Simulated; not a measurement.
# Charge state 0 of Ga_i (4-fold void) in GaN (F-43m), part 2 of 2

How does the lattice of GaN (F-43m) respond to Ga_i (4-fold void) at charge 0, and which states lie at the filling edge? The model is a cell of 54 host atoms with 1 Ga put in.

Plane-wave PAW DFT, r2SCAN and PBEsol; relaxation and single points of a defect supercell.

So far: The structure; Relaxing the atoms, r2SCAN.

### Step 3. Levels and charges at this geometry

Level of this step: plane-wave PAW DFT, r2SCAN; single point of a neutral defect supercell on the structure relaxed with r2SCAN; PAW set soft_1.

This run also reports how far each state near the gap is spread, and the spin density at the nuclei.

File q0_M1.point/input.yaml:

```yaml
crystal:
  checkpoint: "../q0_M1.relax.run"
  host: checkpoint
basis:
  ecutwfc: 500
  xc_grid: 2
hamiltonian:
  xc: r2scan
  pseudopotentials: { kind: paw, paw: { folder: soft_1 } }
kpoints:
  mp_grid: { grid: [2, 2, 2], shift: [0.5, 0.5, 0.5] }
magnetization:
  spin_polarized: true
  initial_magnetization: 1
  spin_locking: { lock_magnetization: hard }
scf:
  occupations: { method: fixed }
  max_iter: 80
output:
  forces: true
  eigenvalues: true
  charged_corrections:
    epsilon: 6.0
    static_epsilon: 10.56
    defect_position: [0.166667, 0.833333, 0.833333]
  eigenstates: { localisation: true }
  populations: true
  efg: {}
checkpoint:
  read: "../q0_M1.relax.run"
  write: "../q0_M1.point.run"
  compress: false
  write_wavefunctions: false
  write_every: 100000
```

Launch:

```bash
> dft run input.yaml --threads 4 --pin off --max-ram 15073MiB --backend cpu --events-out ev --progress --plain --runs-dir out
```

Numbers of over 12 decimals in the logs are rounded to 6 here.

Output:

```text
[...]
crystal.checkpoint: the structure is that of <dir>, a `relax` run, at its step 18: its result, under r2scan at a charge of 0 e; 55 atoms read, 0 with a starting moment; crystal.structure_sha256 for this input is
[...]
Crystal: 55 atoms, lattice volume = 614.353 Å³
Basis set: ecut = 500 eV, 15593 PW (Γ), exchange–correlation on 144×144×144 points (8 copies of the dense FFT grid, shifted against one another)
Bands: 305, of which v1, the nominal top of the filled ones, is band 250 counted from 1 (249 counted from 0)
Symmetry: 1 space group operations
[...]
k-points: 4 of 8 (time reversal used)
[...]
Stability of the state it starts from, as read at its close in the collinear treatment: not read, because the mixer in use, unlike msr1, does not test its closes by its own steps (another_mixer); its run was given moments
Starting moments: Σ|m| = 1 μB on 55 of 55 sites; this step starts from the density that it was given
[...]
SCF iter   1: F=—  HF=-116542.369196 eV  |F-HF|=—  |Δ(HF+E_count)|=         —  Δρ=1.32e-6 (↑1.29e-6 ↓1.32e-6)  dr2=3.32e-8  dr2_τ=1.26e-10  dr2_m=1.05e-11  M=1.000 μB ∫|m|=1.048 μB  β_m=1.20  ethr=3.66e-11  ⟨swp⟩=3.0  Hψ=6010  notcnv=0
[...]
SCF iter   2: F=-116542.369196 eV  HF=-116542.369196 eV  |F-HF|=5.33e-8  |Δ(HF+E_count)|=   5.43e-8  Δρ=1.04e-6 (↑1.04e-6 ↓1.04e-6)  dr2=2.00e-8  dr2_τ=7.30e-11  dr2_m=1.61e-12  M=1.000 μB ∫|m|=1.048 μB  ethr=6.65e-12  ⟨swp⟩=3.0  Hψ=5105  notcnv=0
SCF 1 converged in 2 iterations: F = -116542.369196 eV  dr2 = 2.00e-8
[...]
this state was not tested for a lower state beside it, because the mixer in use, unlike msr1, does not test its closes by its own steps (another_mixer; see scf.mixing.algorithm and scf.lower_state_search)
SCF converged after 2 iterations
Magnetization: 1.0000 μB (250.0000 up, 249.0000 down)
Absolute magnetization: 1.0316 μB (∫|ρ↑−ρ↓|, with the PAW one-centre terms)
[...]
Per-site moments (μB) at R_I (Å): [(0.00343682, 0.786567), (0.012131, 0.789091), (0.00246326, 0.800969), [... 52 left out ...]
Free energy (F): -116542.369196 eV
[...]
Internal energy: -116542.369196 eV  (E = F + TS)
E sigma→0 (E₀):  -116542.369196 eV
Fermi energy:    13.046374 (↑ 13.361961, ↓ 12.063007) eV
[...]
--- Forces (eV/Å), atoms counted from 1 ---
  atom   1  Ga    -0.00531986    -0.00056741     0.00031210
  atom   2  N     -0.00187454    -0.00181463    -0.00296242
  [... 2 atoms left out ...]
  atom   5  Ga     0.00744169    -0.00625055     0.00108009
  atom   6  N      0.00344919    -0.00509880     0.00397989
  [... 6 atoms left out ...]
  atom  13  Ga     0.00691804     0.00523294    -0.00498976
  atom  14  N      0.00368296     0.00271404    -0.00223843
  [... 3 atoms left out ...]
  atom  18  N     -0.00721184     0.00589324     0.01272773
  [... 4 atoms left out ...]
  atom  23  Ga     0.00795913    -0.00469398    -0.00498969
  [... 11 atoms left out ...]
  atom  35  Ga    -0.01086173     0.00446694     0.00037405
  atom  36  N     -0.01648007     0.00700821     0.00331836
  [... 18 atoms left out ...]
  atom  55  Ga     0.00583249     0.00449105     0.00834865
  max |Σ_I F_I| component: 3.99e-4 eV/Å
--- PAW observables at the nuclei: V_zz in 10²¹ V/m², potentials from the cell's mean, atoms counted from 1 ---
  atom   1  Ga V_zz =    +5.229724   η = 0.9717   by run symmetry: allowed
            electrostatic potential = -4135.419964 V   contact ρ = 191346.971996 e/Å³   contact ρ_s (e/Å³): all electrons +0.512085, valence +0.501756
  [... 6 lines on atoms farther from the defect left out ...]
  atom   5  Ga V_zz =    +6.595046   η = 0.6998   by run symmetry: allowed
[...]
atom   6  N  V_zz =    +1.855226   η = 0.5442   by run symmetry: allowed
[...]
atom  13  Ga V_zz =    +6.593717   η = 0.6949   by run symmetry: allowed
[...]
atom  14  N  V_zz =    +1.856023   η = 0.5435   by run symmetry: allowed
[...]
atom  18  N  V_zz =    -4.641621   η = 0.2071   by run symmetry: allowed
[...]
atom  23  Ga V_zz =   -10.352894   η = 0.8594   by run symmetry: allowed
[...]
atom  35  Ga V_zz =    +9.250689   η = 0.7401   by run symmetry: allowed
[...]
atom  36  N  V_zz =    -7.814705   η = 0.0519   by run symmetry: allowed
[...]
atom  55  Ga V_zz =   -12.772032   η = 0.8821   by run symmetry: allowed
[...]
--- Band table (eV; the first three rows and the last of 8) ---
[...]
[... further k-points left out ...]
--- Löwdin populations: 55 sites ---
  site symbol       q [e]    m [muB]
     0     Ga     12.1763     0.0274
     1      N      5.8084     0.0148
  [... 2 atoms left out ...]
     4     Ga     12.1751     0.0179
     5      N      5.7956     0.0402
  [... 6 atoms left out ...]
    12     Ga     12.1750     0.0179
    13      N      5.7957     0.0403
  [... 3 atoms left out ...]
    17      N      5.8267     0.0254
  [... 4 atoms left out ...]
    22     Ga     12.1582     0.0166
  [... 11 atoms left out ...]
    34     Ga     12.4356     0.0643
    35      N      5.8520     0.0296
  [... 18 atoms left out ...]
    54     Ga     12.5366     0.0856
  spilling = 0.001812 (of n_electrons = 499.000000)
```

Run time: 99 s. Hardware: 4 threads of Arm Neoverse V2, shared host; peak memory 4.9 GiB; 6 min of CPU time.

From eigenstates.tsv, first k-point; energies on the run's zero. The participation number counts the atoms that a state is spread over, of 55; bands count from 0.

```csv
spin,band,energy (eV),occupation,participation,largest share on,share
down,243,9.221,1.00,30.9,N36,0.08
down,244,9.289,1.00,29.6,N24,0.06
down,245,9.345,1.00,14.0,N36,0.21
down,246,9.715,1.00,33.9,N32,0.05
down,247,9.743,1.00,30.6,N54,0.08
down,248,11.963,1.00,8.9,N36,0.22
down,249,12.731,0.00,46.6,Ga35,0.06
down,250,13.813,0.00,23.8,Ga55,0.14
down,251,13.916,0.00,29.9,Ga35,0.07
down,252,14.131,0.00,45.0,Ga35,0.05
down,253,14.457,0.00,51.0,Ga17,0.03
up,244,9.266,1.00,29.5,N24,0.06
up,245,9.312,1.00,15.2,N36,0.20
up,246,9.692,1.00,33.7,N32,0.05
up,247,9.716,1.00,30.6,N54,0.08
up,248,11.869,1.00,8.7,N36,0.22
up,249,12.637,1.00,46.2,Ga35,0.06
up,250,13.658,0.00,21.9,Ga55,0.15
up,251,13.800,0.00,29.6,Ga35,0.09
up,252,14.024,0.00,43.0,Ga55,0.05
up,253,14.397,0.00,50.6,Ga53,0.03
up,254,14.527,0.00,49.1,Ga55,0.04
```

Löwdin populations of the atoms near the centre, and their excess over far atoms of the same element, which can also hold differences between inequivalent host sites (the log counts sites from 0):

| atom | distance from the centre (Å) | electrons | excess |
| --- | --- | --- | --- |
| Ga55 | 0.47 | 12.537 | 0.372 |
| N6 | 1.84 | 5.796 | -0.011 |
| N14 | 1.84 | 5.796 | -0.011 |
| N36 | 2.26 | 5.852 | 0.045 |
| N18 | 2.28 | 5.827 | 0.020 |
| Ga1 | 2.35 | 12.176 | 0.012 |
| Ga5 | 2.36 | 12.175 | 0.011 |
| Ga13 | 2.37 | 12.175 | 0.010 |

The atoms' spheres hold 0.43 of the 1 μB, none over 0.03 μB.

Contact couplings A = (2/3) μ0 ge μB gN μN ρs / (2S h), for each element's most abundant magnetic isotope:

```csv
atom,isotope,distance from the centre (Å),contact spin density (e/Å³),A (MHz)
Ga15,69Ga,3.86,1.82,289.6
Ga11,69Ga,3.86,1.81,288.1
Ga53,69Ga,3.87,0.744,118.7
Ga5,69Ga,2.36,0.628,100.1
Ga13,69Ga,2.37,0.627,100.0
Ga31,69Ga,2.57,0.602,96.0
Ga23,69Ga,2.56,0.601,95.8
Ga7,69Ga,5.01,0.558,89.0
Ga3,69Ga,5.01,0.557,88.9
Ga27,69Ga,5.02,0.530,84.5
```

### Step 4. Single point on the relaxed structure, PBEsol

PBEsol on the same structure is run to see how far the result rests on the functional, though not on the errors that semilocal functionals share. This run also reports how far each state near the gap is spread, and the spin density at the nuclei.

File q0_M1.pbesol/input.yaml:

```yaml
crystal:
  checkpoint: "../q0_M1.relax.run"
  host: checkpoint
basis:
  ecutwfc: 420
  xc_grid: 2
hamiltonian:
  xc: pbesol
  pseudopotentials: { kind: paw, paw: { folder: soft_1 }, xc_functional: pbe }
kpoints:
  mp_grid: { grid: [2, 2, 2], shift: [0.5, 0.5, 0.5] }
magnetization:
  spin_polarized: true
  initial_magnetization: 1
  spin_locking: { lock_magnetization: hard }
scf:
  occupations: { method: fermi_dirac, width: 0.01 }
  max_iter: 80
output:
  forces: true
  eigenvalues: true
  charged_corrections:
    epsilon: 6.0
    static_epsilon: 10.56
    defect_position: [0.166667, 0.833333, 0.833333]
  eigenstates: { localisation: true }
  populations: true
  efg: {}
  band_densities: [{ bands: [v1, v1] }, { bands: [c1, c1] }]
  write_density: true
  write_potential: true
  volumetric_format: npy
  elf: true
checkpoint:
  write: "../q0_M1.pbesol.run"
  compress: false
  write_wavefunctions: false
  write_every: 100000
```

Output:

```text
[...]
Crystal: 55 atoms, lattice volume = 614.353 Å³
Basis set: ecut = 420 eV, 12039 PW (Γ), exchange–correlation on 128×128×128 points (8 copies of the dense FFT grid, shifted against one another)
Bands: 305, of which v1, the nominal top of the filled ones, is band 250 counted from 1 (249 counted from 0)
Symmetry: 1 space group operations
[...]
k-points: 4 of 8 (time reversal used)
[...]
Starting moments: Σ|m| = 1 μB on 55 of 55 sites
[...]
SCF iter   1: F=—  HF=-115067.026644 eV  |F-HF|=—  |Δ(HF+E_count)|=         —  Δρ=5.29e-2 (↑5.08e-2 ↓5.29e-2)  dr2=5.93e1  dr2_m=2.80e-2  M=1.000 μB ∫|m|=1.014 μB  β_m=0.30  ethr=3.10e-3  ⟨swp⟩=6.0  Hψ=7794  notcnv=0  defer=61
[...]
--- Band table (eV; the first three rows and the last of 8) ---
[...]
[... further k-points left out ...]
--- Löwdin populations: 55 sites ---
  site symbol       q [e]    m [muB]
     0     Ga     12.2494     0.0285
     1      N      5.7357     0.0134
  [... 2 atoms left out ...]
     4     Ga     12.2498     0.0186
     5      N      5.7234     0.0378
  [... 6 atoms left out ...]
    12     Ga     12.2496     0.0186
    13      N      5.7234     0.0379
  [... 3 atoms left out ...]
    17      N      5.7530     0.0289
  [... 4 atoms left out ...]
    22     Ga     12.2302     0.0173
  [... 11 atoms left out ...]
    34     Ga     12.4804     0.0690
    35      N      5.7801     0.0360
  [... 18 atoms left out ...]
    54     Ga     12.5642     0.0805
  spilling = 0.001628 (of n_electrons = 499.000000)
--- Band densities, each state counted as filled ---
  window                                       electrons  max residual (eV)  cut levels
  bands: [v1, v1]                    1.000000 + 1.000000             4.2e-5           0
  bands: [c1, c1]                    1.000000 + 1.000000             5.6e-5           0
[key lines of the parts left out:]
SCF converged after 11 iterations
Magnetization: 1.0000 μB (250.0000 up, 249.0000 down)
Free energy (F): -115050.650047 eV
Fermi energy:    12.750079 (↑ 13.186124, ↓ 12.235996) eV
```

Elapsed: 2.2 min, on 4 threads; peak memory 3.8 GiB.

Reading the cycles: dr2 is the Hartree energy of the density residual (eV), the measure of convergence; HF is the Harris–Foulkes estimate of the energy, which meets the free energy F at convergence.

Under PBEsol at a 2×2×2 shifted mesh the largest force component on this structure is 0.19 eV/Å, so it isn't at rest in these settings.

The atoms' spheres hold 0.40 of the 1 μB, none over 0.03 μB.

Isotropic hyperfine couplings from the contact spin densities (Fermi contact term with core polarisation, no dipolar part), the largest:

| atom | isotope | distance from the centre (Å) | contact spin density (e/Å³) | A (MHz) |
| --- | --- | --- | --- | --- |
| Ga15 | 69Ga | 3.86 | 1.43 | 227.3 |
| Ga11 | 69Ga | 3.86 | 1.42 | 226.1 |
| Ga53 | 69Ga | 3.87 | 0.637 | 101.6 |
| Ga55 | 69Ga | 0.47 | 0.561 | 89.5 |
| Ga31 | 69Ga | 2.57 | 0.507 | 80.9 |

Spin density in the ac plane at fractional y = 0.833, through the centre, with atoms of N and Ga within 0.45 Å of it.

Ten even steps from '_' (-0.03 × 1e-2 e/Å³) to '@' (2.34 × 1e-2 e/Å³), each cell a mean:
```
________________________________________________......
::....__......__________________________________..::::
::::::..........____....__________________________..::
..::::..__....______::==::__________________________..
............::______--@@%%::__________________________
______..::::::..____..++@@++..________________________
::..____::------::____::==--..______________________..
::..____..--++++==::____......______________________..
__________::==++==--..________________________________
__________..::----::..________________________________
______________........________________________________
______________________________________________________
______________________________________________________
______________________________________________________
__________________..........__________________________
__________________________......______________........
..__________________________......____________..::--::
::..__________________________......__________..::----
::....________________________________________..::----
::....__________________________________________....::
..____________________________________________________
....__________________________________________________
__....________________________________________________
________________________________________________....__
```
Columns run along a (9.5 Å), rows up along c (9.5 Å). Atoms in or near the plane, at fractional coordinates: N at (0.44, 0.79), Ga at (0.22, 0.81).

From the caveats of place-levels on the r2SCAN run of this state at a 2×2×2 shifted mesh, each cut to its opening words:

- charge 0 (1 μB): a band-filling correction moves a carrier to the host's band edge, which changes its energy by -0.833 eV
- charge 0 (1 μB): the far atoms show a dipole or second moment of the defect's charge, for which the correction takes or leaves out 0.234 eV: further moments aren't read, and [...]
- charge 0 (1 μB): flagged: stability check not made

### Step 5. Summary of results

| Quantity | Value |
| --- | --- |
| charge | 0 |
| total moment | 1.00 μB, locked in the input |
| energy gained in the first finished relaxation of this state as set up | 4.96 eV, from the start as set up |
| largest displacement from the places given at the start (r2SCAN) | 0.75 Å |
| neighbours of Ga55 (r2SCAN) | N 1.89, N 2.09, N 2.09, Ga 2.18, Ga 2.40, Ga 2.40, N 2.40 Å |
| states at the filling edge (r2SCAN, 2×2×2 shifted mesh) | highest filled above lowest empty |
| states at the filling edge (PBEsol, 2×2×2 shifted mesh) | highest filled above lowest empty |

**Reading.** At charge 0 the cell relaxes by 4.96 eV from its start (a figure that depends in part on that start) in its first finished relaxation; after the last one (r2SCAN) atoms stand up to 0.75 Å from the places given at the start. place-levels (r2SCAN) holds charge 0 at 1 μB, and puts (+1/0) at 2.36 eV (with band filling) above the valence top, with a gap of 2.17 eV. The energy fell by 4.964 eV from the randomly displaced start; against the sites as typed, N36 ends farthest off, by 0.75 Å, once the mean shift is taken out. Under r2SCAN at a 2×2×2 shifted mesh, the highest filled level lies above the lowest empty one, over k-points or spin channels, which fixed occupations don't describe. Under r2SCAN at a 2×2×2 shifted mesh, the place-levels run that reads this state adds a band-filling term of -0.83 eV, which it does where it finds carriers beyond a band edge of the host. Under r2SCAN the spin or a carrier reads as spread out; as far as it is, those hyperfine couplings shrink as the cell grows and aren't those of a centre alone. Under PBEsol at a 2×2×2 shifted mesh, the highest filled level lies above the lowest empty one, over k-points or spin channels, under a smearing of 0.01 eV. Under PBEsol at a 2×2×2 shifted mesh, the place-levels run that reads this state adds a band-filling term of -0.87 eV, which it does where it finds carriers beyond a band edge of the host. Under PBEsol the spin or a carrier reads as spread out; as far as it is, those hyperfine couplings shrink as the cell grows and aren't those of a centre alone. Keep in mind (r2SCAN results): r2SCAN makes the gap too small and tends to spread out bound carriers.

[Logs are printed without paths, hosts, clocks, repeated set-up lines and the standing remarks that a program may print on its own settings, such as how far it seeks lower states.]

[Hosts, paths, dates, database ids (printed as entryN), source tags and the programs' standing remarks are cut or masked in the printed files.]

[A defect's name tells the site on which it was built; relaxed atoms can leave that site.]

[For some hosts the program warned that the k-mesh of the response run may be too coarse for force constants and the static dielectric constant; such warnings are not shown here.]
